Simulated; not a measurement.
# Levels of theory for the phonons of Hf (P6_3/mmc, 2 atoms in the cell), part 2 of 2

Which level is worth its cost for the vibrations of Hf (P6_3/mmc, 2 atoms in the cell)?

DFT PBEsol, scalar-relativistic, plane waves, PAW; PAW set soft_1 (the session's first sound run).

So far, highest optical mode at the zone centre (no LO-TO term) (cm⁻¹): step 4 (phonons at this level, cutoff 420 eV, spin none, PBEsol, PAW; PAW set soft_1) 106; step 6 (LDA, PAW; PAW set soft_1, cell volume -3.6 %) 113; step 8 (PBE, PAW; PAW set soft_1, cell volume +4.3 %) 97.1; step 10 (PBE+D3(BJ), PAW; PAW set soft_1, cell volume +1.1 %) 109.

### 12. Phonons at this level, cutoff 500 eV, spin none

The input, input.yaml:

```yaml
crystal:
  lattice:
    - [3.1979127396, 0.0, 0.0]
    - [-1.5989563698, 2.7694736715, 0.0]
    - [0.0, 0.0, 5.0459415655]
  atoms:
    - { symbol: Hf, position: [0.3333333333, 0.6666666667, 0.25] }
    - { symbol: Hf, position: [0.6666666667, 0.3333333333, 0.75] }
kpoints:
  mp_grid: { grid: [15, 15, 8] }
hamiltonian:
  xc: r2scan
  pseudopotentials: { kind: paw, paw: { folder: soft_1 } }
scf:
  occupations: { method: methfessel_paxton, width: 0.2 }
output:
  eigenvalues: true
phonons:
  method: dfpt
```

Run with:

```console
> dft run input.yaml --threads 8 --pin off --max-ram 16384MiB --backend cpu --events-out ev --progress --plain --runs-dir out
```

Elapsed: 93 s, on 8 threads of Arm Neoverse V2, shared host; peak memory 2.8 GiB.

The highest optical mode at the zone centre (no LO-TO term) is 94.4 cm⁻¹, -11.6 cm⁻¹ against the base run, at a volume +3.4 % from the base. Acoustic zeros apart, the lowest mode solved is real, 87.0 cm⁻¹.

### 13. Relaxation at the next level, cutoff 420 eV, spin spin-orbit

PBE is the common GGA; it tends to give cells a little large. Spin-orbit coupling is switched on, since it can soften modes where heavy elements set the states near the gap or the Fermi level. The cell is relaxed at this level first, starting from the base cell; the level goes from PBEsol, PAW; PAW set soft_1 to PBE+SOC, PAW; PAW set soft_1. More than one thing changes, so a shift can't be laid on one alone.

This step: DFT PBE, spin-orbit coupling, plane waves, PAW; PAW set soft_1.

The input, input.yaml:

```yaml
crystal:
  lattice:
    - [3.1604220838, 0.0, 0.0]
    - [-1.5802110419, 2.7370058113, 0.0]
    - [0.0, 0.0, 4.9953798896]
  atoms:
    - { symbol: Hf, position: [0.3333333333, 0.6666666667, 0.25] }
    - { symbol: Hf, position: [0.6666666667, 0.3333333333, 0.75] }
kpoints:
  mp_grid: { grid: [15, 15, 8] }
hamiltonian:
  xc: pbe
  pseudopotentials: { kind: paw_fr, paw: { folder: soft_1 } }
scf:
  occupations: { method: methfessel_paxton, width: 0.2 }
output:
  forces: true
  stress: true
  eigenvalues: true
magnetization:
  noncollinear: true
  spin_orbit: true
relax:
  adjacent_minimum: "off"
  f_tol: 0.001
  max_steps: 60
  cell: { stress_tol: 0.01 }
```

It took 72 s on 8 threads; peak memory 1.1 GiB; 9.3 min of CPU time.

The volume is 22.47 Å³/atom, +4.0 % against the base level.

### 14. Phonons at this level, cutoff 420 eV, spin spin-orbit

input.yaml, the sections that differ from step 13:

```yaml
crystal:
  lattice:
    - [3.2013984291, 0.0, 0.0]
    - [-1.6006992146, 2.7724923672, 0.0]
    - [0.0, 0.0, 5.0638001278]
  atoms:
    - { symbol: Hf, position: [0.3333333333, 0.6666666667, 0.25] }
    - { symbol: Hf, position: [0.6666666667, 0.3333333333, 0.75] }
output:
  eigenvalues: true
phonons:
  method: dfpt
# kpoints, hamiltonian, scf, magnetization: as in step 13
# relax: removed
```

The job ended after 1.9 min (8 threads; peak memory 5.2 GiB).

Patterns of degenerate modes are one choice out of their space. Modes at Γ:

```tsv
mode	frequency (cm⁻¹)	symmetry
1	0.0	acoustic
2	0.0	acoustic
3	0.0	acoustic
4	81.9	E2g
5	81.9	E2g
6	98.3	B1g
```

Displacements in mode 5 (81.9 cm⁻¹), the largest set to 1:
```
Hf1  0.00  1.00  0.00
Hf2  0.00 -1.00  0.00
```

Displacements in mode 6 (98.3 cm⁻¹), the largest set to 1:
```
Hf1  0.00  0.00 -1.00
Hf2  0.00  0.00  1.00
```

The highest optical mode at the zone centre (no LO-TO term) is 98.3 cm⁻¹, -7.7 cm⁻¹ against the base run, at a volume +4.0 % from the base. Acoustic zeros apart, the lowest mode solved is real, 81.9 cm⁻¹.

### 15. Side by side

Times are for 8 threads of Arm Neoverse V2, shared host. Results by setting:

```tsv
no.	level	highest optical mode at the zone centre (no LO-TO term) (cm⁻¹)	volume per atom (Å³)	lowest optical zone-centre mode (cm⁻¹)	time	memory (GiB)
1	PBEsol, PAW; PAW set soft_1	106.0	21.61	79.25	17 s	1.6
2	LDA, PAW; PAW set soft_1	113.0	20.83	72.94	17 s	1.5
3	PBE, PAW; PAW set soft_1	97.07	22.53	81.58	18 s	1.6
4	PBE+D3(BJ), PAW; PAW set soft_1	109.2	21.84	81.72	17 s	1.6
5	r2SCAN, PAW; PAW set soft_1	94.39	22.34	86.98	93 s	2.8
6	PBE+SOC, PAW; PAW set soft_1	98.27	22.47	81.94	1.9 min	5.2
```

### 16. The ladder

All rungs together, with their cost.

Cost is the CPU time of the rung's last relaxation and its phonon run. Ladder, by row:

```tsv
level	volume (Å³/atom)	gap on mesh (eV)	highest optical mode at Γ (cm⁻¹)	lowest solved mode, acoustic zeros apart (cm⁻¹)	highest frequency (cm⁻¹)	zero-point energy (eV/cell)	mean ε∞	core-minutes
PBEsol, PAW; PAW set soft_1	21.61	0	106	79.2	–	–	–	2.5
LDA, PAW; PAW set soft_1	20.83	0	113	72.9	–	–	–	2.8
PBE, PAW; PAW set soft_1	22.53	0	97.1	81.6	–	–	–	3
PBE+D3(BJ), PAW; PAW set soft_1	21.84	0	109.2	81.7	–	–	–	2.7
r2SCAN, PAW; PAW set soft_1	22.34	0	94.4	87	–	–	–	13.6
PBE+SOC, PAW; PAW set soft_1	22.47	0	98.3	81.9	–	–	–	23.5
```

### 17. Results

- highest optical mode at the zone centre (no LO-TO term), PBEsol, PAW; PAW set soft_1: 106 cm⁻¹
- highest optical mode at the zone centre (no LO-TO term), LDA, PAW; PAW set soft_1: 113 cm⁻¹
- highest optical mode at the zone centre (no LO-TO term), PBE, PAW; PAW set soft_1: 97.1 cm⁻¹
- highest optical mode at the zone centre (no LO-TO term), PBE+D3(BJ), PAW; PAW set soft_1: 109 cm⁻¹
- highest optical mode at the zone centre (no LO-TO term), r2SCAN, PAW; PAW set soft_1: 94.4 cm⁻¹
- highest optical mode at the zone centre (no LO-TO term), PBE+SOC, PAW; PAW set soft_1: 98.3 cm⁻¹

**Reading.** By the CPU time of the phonon run, the cheapest rung within 2 % of the dearest one (PBE+SOC, PAW; PAW set soft_1, 98 cm⁻¹) in this frequency is PBE, PAW; PAW set soft_1 (97 cm⁻¹). Cost alone does not say which rung is right; that takes a measurement or a higher method. Across the rungs the highest optical mode at the zone centre (no LO-TO term) spans 94 cm⁻¹ (r2SCAN, PAW; PAW set soft_1) to 113 cm⁻¹ (LDA, PAW; PAW set soft_1), a spread of 17.6 % of the base value, while the cell spans 20.83 (LDA, PAW; PAW set soft_1) to 22.53 Å³/atom (PBE, PAW; PAW set soft_1). The phonon runs cost from 1.9 min (LDA, PAW; PAW set soft_1) to 14 min (PBE+SOC, PAW; PAW set soft_1) of CPU time. The lowest optical mode at Γ spans 73 cm⁻¹ (LDA, PAW; PAW set soft_1) to 87 cm⁻¹ (r2SCAN, PAW; PAW set soft_1). With no gap, or one that is small against the smearing, the frequencies hang on the k mesh and the smearing, most of all near Kohn anomalies. The PAW files were made for PBE and serve the other functionals too. In the phonons the program treats the change of the C6 weights of the dispersion term with coordination only in part. These are harmonic frequencies at zero temperature: anharmonic shifts, linewidths and thermal expansion are left out.

[Logs are printed without paths, hosts, clocks, repeated set-up lines and the standing remarks that a program may print on its own settings, such as how far it seeks lower states.]

[Hosts, paths, dates, database ids (printed as entryN), source tags and the programs' standing remarks are cut or masked in the printed files.]
